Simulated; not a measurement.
# Collinear magnetic orders of Li2MnBr4, part 2 of 2

A self-consistent run ends on one state, which hangs on the start. Several orders of Li2MnBr4 are therefore started and their energies compared.

Plane-wave spin-polarised DFT; first run at PBE with U = 4 eV on Mn d; each input names its own settings.

So far, largest site moment (μB): step 2 (start 1: ferro +) 4.53; step 3 (start 2: antiferro q=(0,0,1/2) +−) 4.50.

In doubt: couplings from runs with rigid moments are approximate, which bears on exchange couplings and what follows from them.

### Step 4. Start 3: antiferro q=(0,1/2,0) +−

Level of this step: PBE with U = 4 eV on Mn d; plane-wave spin-polarised DFT, collinear, default PAW files, self-consistent single point.

The density is converged from the given moments; the state reached depends on that start.

The shells start from the occupation matrices of the lowest run so far, in the hope that the orders share one orbital state.

The cell is doubled to 14 atoms to hold this order.

This run holds the same structure in another cell (b 6.735 → 13.470 Å, c 13.470 → 6.735 Å).

The input, input.yaml:

```yaml
crystal:
  lattice:
    - [-2.760139, 2.760139, 5.488623]
    - [5.520278, -5.520278, 10.977246]
    - [2.760139, 2.760139, -5.488623]
  atoms:
    - { symbol: Li, position: [0.75, 0.125, 0.5] }
    - { symbol: Li, position: [0.75, 0.625, 0.5] }
    - { symbol: Li, position: [0.25, 0.375, 0.5] }
    - { symbol: Li, position: [0.25, 0.875, 0.5] }
    - { symbol: Mn, position: [0.5, 0.25, 0.0], spin: 4.5 }
    - { symbol: Mn, position: [0.5, 0.75, 0.0], spin: -4.5 }
    - { symbol: Br, position: [0.262574, 0.131287, 0.0] }
    - { symbol: Br, position: [0.262574, 0.631287, 0.0] }
    - { symbol: Br, position: [0.737426, 0.368713, 0.0] }
    - { symbol: Br, position: [0.737426, 0.868713, 0.0] }
    - { symbol: Br, position: [0.0, 0.25, 0.5] }
    - { symbol: Br, position: [0.0, 0.75, 0.5] }
    - { symbol: Br, position: [0.5, 0.0, 0.5] }
    - { symbol: Br, position: [0.5, 0.5, 0.5] }
magnetization:
  spin_polarized: true
kpoints:
  mp_grid: { grid: [8, 4, 8] }
hamiltonian:
  xc: pbe
  hubbard:
    occupation_matrices:
      a2_more:
        matrix:
          - [0.9938, 0.0, 0.0, 0.0, 0.0]
          - [0.0, 0.998, 0.0, 0.0, 0.0]
          - [0.0, 0.0, 0.998, 0.0, 0.0]
          - [0.0, 0.0, 0.0, 0.995, 0.0]
          - [0.0, 0.0, 0.0, 0.0, 0.998]
      a2_less:
        matrix:
          - [0.1195, 0.0, 0.0, 0.0, 0.0]
          - [0.0, 0.023, 0.0, 0.0, 0.0]
          - [0.0, 0.0, 0.023, 0.0, 0.0]
          - [0.0, 0.0, 0.0, 0.0873, 0.0]
          - [0.0, 0.0, 0.0, 0.0, 0.0232]
    sites:
      - { site: 4, l: d, u_eff: 4.0, starting_ns: [{ spin: up, occupation_matrix: a2_more }, { spin: down, occupation_matrix: a2_less }] }
      - { site: 5, l: d, u_eff: 4.0, starting_ns: [{ spin: up, occupation_matrix: a2_less }, { spin: down, occupation_matrix: a2_more }] }
    projectors: ortho-atomic
scf:
  occupations: { method: fermi_dirac, width: 0.1 }
  lower_state_search: "off"
checkpoint:
  write: ground.run
  compress: false
  write_wavefunctions: false
  write_every: 100000
```

Launch:

```console
$ dft run input.yaml --threads 4 --pin off --max-ram 8192MiB --backend cpu --events-out ev --progress --plain --runs-dir out
```

Numbers of over 12 decimals in the logs are rounded to 6 here.

What it wrote:

```text
[...]
Crystal: 14 atoms, lattice volume = 334.515 Å³
Basis set: ecut = 420 eV, 6537 PW (Γ)
Bands: 68, of which v1, the nominal top of the filled ones, is band 49 counted from 1 (48 counted from 0)
Symmetry: 4 space group operations
[...]
k-points: 78 of 256
[...]
Starting moments: Σ|m| = 9 μB on 2 of 14 sites
[...]
Free energy (F): -30897.247042 eV
[...]
Internal energy: -30897.247042 eV  (E = F + TS)
E sigma→0 (E₀):  -30897.247042 eV
Entropy (-TS):   -0.000000 eV (-0.000 meV/atom)
Fermi energy:    4.936599 eV
[...]
--- Specified on-site occupations, and those of the state reported ---
  electrons in the specified blocks: 10.5176 specified, 10.5090 found
[...]
Occupation matrices written to <dir>
[key lines of the parts left out:]
SCF converged after 11 iterations
Magnetization: 0.0000 μB (49.0000 up, 49.0000 down)
```

It took 60 s on 4 threads of Arm Neoverse V1, shared host; peak memory 2.9 GiB; 3.9 min of CPU time.

Site moment by atom:

```csv
atom,site moment (μB)
Li1,0.00
Li2,0.00
Li3,0.00
Li4,0.00
Mn5,4.51
Mn6,-4.51
Br7,0.01
Br8,-0.01
Br9,0.01
Br10,-0.01
Br11,0.03
Br12,-0.03
Br13,0.00
Br14,0.00
```

The run ends antiferromagnetic, with moments up to 4.51 μB, 1.56 meV an atom below the first run in free energy.

### Step 5. Start 4: ferro +

The same order again, its shells started from the orbital state of the lowest run.

The input, input.yaml:

```yaml
crystal:
  lattice:
    - [-2.760139, 2.760139, 5.488623]
    - [2.760139, -2.760139, 5.488623]
    - [2.760139, 2.760139, -5.488623]
  atoms:
    - { symbol: Li, position: [0.75, 0.25, 0.5] }
    - { symbol: Li, position: [0.25, 0.75, 0.5] }
    - { symbol: Mn, position: [0.5, 0.5, 0.0], spin: 4.5 }
    - { symbol: Br, position: [0.262574, 0.262574, 0.0] }
    - { symbol: Br, position: [0.737426, 0.737426, 0.0] }
    - { symbol: Br, position: [0.0, 0.5, 0.5] }
    - { symbol: Br, position: [0.5, 0.0, 0.5] }
magnetization:
  spin_polarized: true
kpoints:
  mp_grid: { grid: [8, 8, 8] }
hamiltonian:
  xc: pbe
  hubbard:
    occupation_matrices:
      a2_more:
        matrix:
          - [0.9938, 0.0, 0.0, 0.0, 0.0]
          - [0.0, 0.998, 0.0, 0.0, 0.0]
          - [0.0, 0.0, 0.998, 0.0, 0.0]
          - [0.0, 0.0, 0.0, 0.995, 0.0]
          - [0.0, 0.0, 0.0, 0.0, 0.998]
      a2_less:
        matrix:
          - [0.1195, 0.0, 0.0, 0.0, 0.0]
          - [0.0, 0.023, 0.0, 0.0, 0.0]
          - [0.0, 0.0, 0.023, 0.0, 0.0]
          - [0.0, 0.0, 0.0, 0.0873, 0.0]
          - [0.0, 0.0, 0.0, 0.0, 0.0232]
    sites:
      - { site: 2, l: d, u_eff: 4.0, starting_ns: [{ spin: up, occupation_matrix: a2_more }, { spin: down, occupation_matrix: a2_less }] }
    projectors: ortho-atomic
scf:
  occupations: { method: fermi_dirac, width: 0.1 }
  lower_state_search: "off"
checkpoint:
  write: ground.run
  compress: false
  write_wavefunctions: false
  write_every: 100000
```

What it wrote:

```text
[...]
Crystal: 7 atoms, lattice volume = 167.257 Å³
Basis set: ecut = 420 eV, 3243 PW (Γ)
Bands: 34, of which v1, the nominal top of the filled ones, is band 25 counted from 1 (24 counted from 0)
Symmetry: 16 space group operations
[...]
k-points: 59 of 512
[...]
Starting moments: Σ|m| = 4.5 μB on 1 of 7 sites
[...]
Free energy (F): -15448.612621 eV
[...]
Internal energy: -15448.612621 eV  (E = F + TS)
E sigma→0 (E₀):  -15448.612621 eV
Entropy (-TS):   -0.000000 eV (-0.000 meV/atom)
Fermi energy:    4.955189 eV
[...]
--- Specified on-site occupations, and those of the state reported ---
  electrons in the specified blocks: 5.2588 specified, 5.2464 found
[...]
Occupation matrices written to <dir>
[key lines of the parts left out:]
SCF converged after 11 iterations
Magnetization: 5.0000 μB (27.0000 up, 22.0000 down)
```

Elapsed: 14 s, on 4 threads; peak memory 1 GiB; 55 s of CPU time.

The run ends ferromagnetic, with moments up to 4.53 μB.

It ends on the same state as the earlier run of this order.

### Step 6. The states side by side

Lowest of the starts tried; no proof of the ground state. Ranking, by row:

```csv
typed order,final state,order kept,energy over the lowest (meV an atom),energy (meV a magnetic atom),largest moment (μB),net moment (μB a cell),atoms
"antiferro q=(0,0,1/2) +-",antiferromagnetic,yes,0,0,4.498,0,14
"antiferro q=(0,1/2,0) +-",antiferromagnetic,yes,1.254,8.777,4.512,0,14
ferro +,ferromagnetic,yes,2.811,19.68,4.528,5,7
```

### Step 7. Against a Heisenberg model

Couplings from a run on the lowest state (rigid moments), the nearest shells, then any above a tenth of the largest J:

```csv
pair,distance (Å),mean J (meV),range within the shell (meV)
Mn–Mn,5.52,-2.49,0
Mn–Mn,6.74,-0.0160,0
Mn–Mn,7.81,-0.113,0
Mn–Mn,10.31,-3.5e-4,0
```

With E = −Σ J e·e over ordered pairs, summed pair by pair out to 10.98 Å, the orders cost (meV a magnetic atom):

```csv
typed order,self-consistent,from the couplings
"antiferro q=(0,0,1/2) +-",0.0,0.0
"antiferro q=(0,1/2,0) +-",8.8,9.1
ferro +,19.7,20.1
```

### Step 8. Outcome

```yaml
lowest_state_found: antiferromagnetic (typed antiferro q=(0,0,1/2) +−)
largest_site_moment_in_that_state: 4.50 μB
net_moment_a_cell_in_that_state: 0 μB
next_state: antiferromagnetic, 8.78 meV a magnetic atom higher
```

In words: Of the runs that finished, the antiferromagnetic state from the start «antiferro q=(0,0,1/2) +−» lies lowest, with moments up to 4.50 μB, 8.8 meV a magnetic atom below the next, another antiferromagnetic state. The moments on Mn change by no more than 1 % between the orders, so they keep their size. The couplings rank the orders as the self-consistent runs do; the largest miss is 0.380 meV, on an order at 19.7 meV.

**Limits.** Only 3 distinct collinear end states were compared; further patterns, canted and longer-period orders are not in the ranking. The cell is a computed entry of a database, at its computed volume; whether it is the phase that this substance takes at low temperature was not checked, so the results belong to this structure alone. The program's own search for lower states was off in the run that this rests on.

[Logs and program files are shortened in this print: banners, set-up blocks, solver, clock and traceback lines can be left out without a mark of their own.]

[Logs are printed without paths, hosts, clocks, repeated set-up lines and the standing remarks that a program may print on its own settings, such as how far it seeks lower states.]

[Hosts, paths, dates, database ids (printed as entryN), source tags and the programs' standing remarks are cut or masked in the printed files.]

[Where a cell is said to come from a database of computed structures, the database is the Materials Project.]
